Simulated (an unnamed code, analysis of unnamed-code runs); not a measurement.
# SnO2(100): segregation of Ta_Sn, part 2 of 2

How does the energy of Ta_Sn change with depth under the (100) face of SnO2? Model: a cell of 72 host atoms with 1 Sn taken out and 1 Ta put in, a symmetric slab with vacuum.

unnamed code; plane-wave PAW DFT, PBEsol; a slab with vacuum, neutral defects.

So far. Step 2 (The clean slab): On a dense mesh the slab's energy differs by 14 meV an atom, so the sampling is kept; the layers are compared at one sampling, where most of this error should cancel, which was not tested. Step 3 (Does the supercell reconstruct?): Atoms end at most 0.00 Å from the small cell's positions, so the small cell's structure is at least a local minimum.

## (4) The defect, layer by layer (continued)

Level of this step: plane-wave PAW DFT, PBEsol, periodic cell with vacuum; relaxation of a neutral defect in a slab; PAW set soft_1 (unnamed code).

Relaxation path:

```csv
step,energy less that of the first step (eV),largest force component (eV/Å)
1,0.0000,3.5089
2,-2.0152,1.0106
3,-2.2844,0.4123
4,-2.3692,0.1014
5,-2.3740,0.0514
6,-2.3747,0.0145
```

The atoms that moved most (Å, from the sites as typed, ahead of the random displacement, the mean shift of all atoms taken out):

```csv
atom,dx,dy,dz,length
O34,-0.028,0.095,-0.088,0.133
O58,-0.029,-0.094,-0.087,0.131
Ta40,0.107,0.001,-0.036,0.113
O36,0.011,0.000,0.091,0.092
O45,-0.008,0.067,0.032,0.074
O69,-0.008,-0.066,0.031,0.073
Sn64,-0.051,0.013,-0.043,0.068
Sn16,-0.051,-0.012,-0.043,0.068
```

Neighbours of Ta40 at the end:

```csv
atom,distance (Å)
O34,1.868
O58,1.868
O36,1.873
O45,2.122
O69,2.122
Sn16,3.224
Sn64,3.224
O47,3.595
```

All relaxations:

```csv
layer,depth (Å),moment (μB),outcome,structures computed,largest displacement from the input (Å),time
1,1.04,1,converged,6,0.13,10 s
2,3.45,1,converged,6,0.13,10 s
```

The relaxation ends 33 meV an atom lower than the displaced start, with a largest force component of 0.015 eV/Å.

## (5) Energies and states

Single points on the relaxed structures give the energies, all at one sampling, and show where the defect's states lie.

The input, layer1_M1.point.pbesol/input.yaml:

```yaml
crystal:
  lattice:
    - [0.0, 9.6225, 0.0]
    - [-9.529636, 0.0, 0.0]
    - [0.0, 0.0, 22.0]
  atoms:
    - { symbol: Sn, position: [0.16626924, 0.2404035, 0.33591414] }
    - { symbol: Sn, position: [0.33301209, -0.00644559, 0.44388471] }
[... 31 atom lines left out ...]
    - { symbol: O, position: [0.50944611, 0.42655658, 0.70686159] }
[... 1 atom line left out ...]
    - { symbol: O, position: [0.66624762, 0.34708985, 0.59794336] }
[... 3 atom lines left out ...]
    - { symbol: Ta, position: [0.6662825, 0.47690133, 0.66185223] }
[... 4 atom lines left out ...]
    - { symbol: O, position: [0.50650294, 0.60785443, 0.62720139] }
[... 12 atom lines left out ...]
    - { symbol: O, position: [0.8231298, 0.42657941, 0.70687348] }
[... 10 atom lines left out ...]
    - { symbol: O, position: [0.82606781, 0.60785004, 0.62719269] }
[... 2 atom lines left out ...]
    - { symbol: O, position: [0.99909613, 0.84895275, 0.59442178] }
basis:
  ecutwfc: 420
  xc_grid: 2
hamiltonian:
  xc: pbesol
  pseudopotentials: { kind: paw, paw: { folder: soft_1 }, xc_functional: pbe }
kpoints:
  mp_grid: { grid: [1, 1, 1] }
magnetization:
  spin_polarized: true
  initial_magnetization: 1
  spin_locking: { lock_magnetization: hard }
scf:
  occupations: { method: fermi_dirac, width: 0.01 }
  max_iter: 100
output:
  forces: true
  eigenvalues: true
  eigenstates: { localisation: true }
  populations: true
  write_density: true
  write_potential: true
  volumetric_format: npy
checkpoint:
  write: "../layer1_M1.point.pbesol.run"
  compress: false
  write_wavefunctions: false
  write_every: 100000
```

Run with:

```console
dft run input.yaml --threads 32 --pin off --max-ram 84787MiB --backend cuda --events-out ev --progress --plain --runs-dir out --max-vram 78GiB
```

The program printed:

```text
[...]
Crystal: 72 atoms, lattice volume = 2017.376 Å³
Basis set: ecut = 420 eV, 39419 PW (Γ), exchange–correlation on 144×128×300 points (8 copies of the dense FFT grid, shifted against one another)
Bands: 384, of which v1, the nominal top of the filled ones, is band 312 counted from 1 (311 counted from 0)
[...]
spin=Collinear: Resta preconditioning applied to the charge; magnetization (m = ρ↑ − ρ↓) channel mixes plain (no charge-response kernel on spin).
SCF iter   2: F=—  HF=-173509.130569 eV  |F-HF|=—  |Δ(HF+E_count)|=    8.08e1  Δρ=1.95e-2 (↑1.93e-2 ↓1.95e-2)  dr2=3.49e1  dr2_m=1.03e-2  M=1.000 μB ∫|m|=1.038 μB  β_m=0.47  ethr=3.10e-3  ⟨swp⟩=3.0  H [...]
[...]
SCF iter   4: F=—  HF=-173565.063747 eV  |F-HF|=—  |Δ(HF+E_count)|=    2.57e0  Δρ=1.82e-3 (↑1.82e-3 ↓1.67e-3)  dr2=4.07e-1  dr2_m=1.83e-3  M=1.000 μB ∫|m|=1.087 μB  β_m=0.58  ethr=4.44e-4  ⟨swp⟩=3.0   [...]
SCF iter   5: F=—  HF=-173565.034627 eV  |F-HF|=—  |Δ(HF+E_count)|=   2.91e-2  Δρ=4.89e-4 (↑4.89e-4 ↓4.50e-4)  dr2=1.98e-2  dr2_m=6.48e-5  M=1.000 μB ∫|m|=1.090 μB  β_m=0.62  ethr=6.54e-5  ⟨swp⟩=3.0   [...]
[...]
SCF 1 converged in 13 iterations: F = -173565.084102 eV  dr2 = 2.86e-9
[...]
SCF converged after 13 iterations
[...]
--- Löwdin populations: 72 sites ---
[...]
spilling = 0.005155 (of n_electrons = 623.000000)
[...]
```

The job ended after 4.4 s (1 × NVIDIA GB200 with 32 threads of Arm Neoverse V2, shared host; peak memory 1.8 GiB; 23 s of CPU time).

States next to the filling edge at the first k-point, on the run's own zero (eigenstates.tsv). The participation number counts the atoms that a state is spread over, of 72; bands count from 0.

```csv
spin,band,energy (eV),occupation,participation,largest share on,share
down,305,-0.598,1.00,9.5,O31,0.23
down,306,-0.566,1.00,7.7,O43,0.25
down,307,-0.565,1.00,7.0,O19,0.20
down,308,-0.530,1.00,39.3,O55,0.05
down,309,-0.513,1.00,6.4,O7,0.25
down,310,-0.513,1.00,6.4,O55,0.24
down,311,1.057,0.00,49.8,O10,0.05
down,312,1.778,0.00,28.7,Sn16,0.08
down,313,2.281,0.00,23.8,Sn4,0.07
down,314,2.735,0.00,20.0,Sn13,0.07
down,315,3.154,0.00,54.3,Ta40,0.05
up,306,-0.591,1.00,6.5,O43,0.28
up,307,-0.589,1.00,6.2,O19,0.20
up,308,-0.542,1.00,39.4,O55,0.05
up,309,-0.528,1.00,6.5,O7,0.24
up,310,-0.528,1.00,6.4,O55,0.24
up,311,0.995,1.00,47.9,O10,0.05
up,312,1.710,0.00,28.1,Sn16,0.08
up,313,2.220,0.00,24.0,Sn4,0.07
up,314,2.700,0.00,20.1,Sn13,0.07
up,315,3.125,0.00,54.3,Ta40,0.05
up,316,3.510,0.00,7.8,Sn16,0.20
```

Under PBEsol, periodic cell with vacuum at the zone centre alone, the highest filled state is spin up, spread over 48 of 72 atoms, and the lowest empty one, 0.06 eV above it, is spin down, spread over 50 of 72 atoms.

The largest moments in the atoms' spheres: O10 0.05, O22 0.03, O46 0.03, O70 0.03, O55 0.02, O7 0.02 μB.

Against the clean slab and Sn (alpha-Sn (diamond)) and Ta (bcc):

```csv
layer,depth (Å),total moment (μB),formation energy (eV),against the deepest layer (eV)
1,1.04,1,-4.25,-0.32
2,3.45,1,-3.93,0.00
```

## (6) Summary of results

```json
{
  "highest less deepest of the layers obtained (PBEsol)": "-0.32 eV",
  "layer of the lowest energy (PBEsol)": "1"
}
```

What this shows: Under PBEsol Ta_Sn is 0.32 eV lower in layer 1 than in layer 2, 3.5 Å down, so it segregates to the surface. At 600 K the Boltzmann factor between the best layer and the deepest is about 447 a site, entropy of vibration left out. The clean slab's gap at this sampling is 1.61 eV. Limits: neutral states alone; one site a layer, which need not be the same crystallographic site in every layer, at most four layers; one defect on one side of the slab, 9.5 Å from its images and with no dipole correction; the deepest layer of so thin a slab is not yet bulk, and the thickness was not varied; the in-plane lattice is the database's, not relaxed here; no adsorbates, no temperature.

[Logs are printed without paths, hosts, clocks, repeated set-up lines and the standing remarks that a program may print on its own settings, such as how far it seeks lower states.]

[Hosts, paths, dates, database ids (printed as entryN), source tags and the programs' standing remarks are cut or masked in the printed files.]

[Maps of the electrostatic potential energy from the unnamed code leave out the sawtooth potential of an applied field or a dipole correction, so their vacuum need not be flat.]
